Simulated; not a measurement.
# PtSe2 (Sudovikovite, P-3m1): pressure against volume, fitted and tested on a withheld row

The database entry behind the starting cell has ideal inner coordinates that were not refined, so it need not match the best structure at ambient conditions.

System: PtSe2 (Sudovikovite, P-3m1), 2 Se and 1 Pt in the cell. From the study “PtSe2 (Sudovikovite, P-3m1): zone-centre modes under pressure”.

Method: DFT PBE+D3(BJ), scalar-relativistic, plane waves, PAW; PAW set soft_1. Settings shared by all rows: cutoff 420 eV. Spin-orbit coupling is left out, which can matter for the heavy elements here. Only the zone centre was solved, so an instability at another wavevector cannot show here.

Each row is one cell with its response, relaxed at fixed volume as far as symmetry leaves anything free; energies are extrapolated to zero smearing, and E0 is that at rest; shape and atoms are relaxed in each cell where symmetry leaves them free; all runs use 15×15×10 k points and Methfessel-Paxton smearing of 0.2 eV.

The table, with one value held back:

| volume (Å³/atom) | pressure (GPa) |
| --- | --- |
| 17.81 | 9.87 |
| 18.206 | 7.18 |
| 18.602 | 4.86 |
| 18.997 | 2.91 |
| 19.393 | ? |
| 19.591 | 0.61 |
| 19.789 | 0.00 |
| 20.185 | -1.00 |
| 20.58 | -1.75 |
| 20.976 | -2.26 |

What pressure should the row at volume = 19.393 Å³/atom hold? Fit a suitable law to the other rows.

**Law.** The bulk modulus is B = −dP/d ln V, and it changes with volume, so the pressure is fitted as a parabola in u = ln(V/19.591). In symbols, P = c0 + c1 u + c2 u², with pressure in GPa.

**Fit.** Least squares on 9 rows gives c0 = 0.61062, c1 = -64.8059 and c2 = 338.089.

| volume (Å³/atom) | u | computed | fit | computed − fit |
| --- | --- | --- | --- | --- |
| 17.81 | -0.09531 | 9.87 | 9.858 | 0.012 |
| 18.206 | -0.073319 | 7.18 | 7.180 | 0.000 |
| 18.602 | -0.051801 | 4.86 | 4.875 | -0.015 |
| 18.997 | -0.030789 | 2.91 | 2.926 | -0.016 |
| 19.591 | 0 | 0.61 | 0.611 | -0.001 |
| 19.789 | 0.010056 | 0.00 | -0.007 | 0.007 |
| 20.185 | 0.029869 | -1.00 | -1.023 | 0.023 |
| 20.58 | 0.049249 | -1.75 | -1.761 | 0.011 |
| 20.976 | 0.068309 | -2.26 | -2.239 | -0.021 |

At V = 19.591, where u = 0, the slope gives B = −dP/d ln V = 64.8 GPa. The fit crosses zero pressure at u = 0.00994, V = 19.79 Å³/atom.

**Prediction.** At volume = 19.393 Å³/atom, u = -0.010158, so the law predicts 1.304 GPa. The computed value is 1.29 GPa, 0.014 below the prediction. The row lies between fitted rows, so this is an interpolation. The miss is about equal to the rms residual of the fit, 0.014.

Wall times in the study that this comes from, which may hold more runs than are used here (PBE+D3(BJ), PtSe2, 3 atoms, cutoff 420 eV), all on 4 threads of Intel Xeon at 2.70GHz, shared host:

| run | k-mesh | runs | wall time |
| --- | --- | --- | --- |
| cell relaxation | 6×6×4 | 1 | 7.7 s |
| cell relaxation | 15×15×10 | 11 | 23 to 44 s each |
| DFPT phonons | 15×15×10 | 10 | 1.8 to 2.7 min each |

[Hosts, paths, dates, database ids (printed as entryN), source tags and the programs' standing remarks are cut or masked in the printed files.]
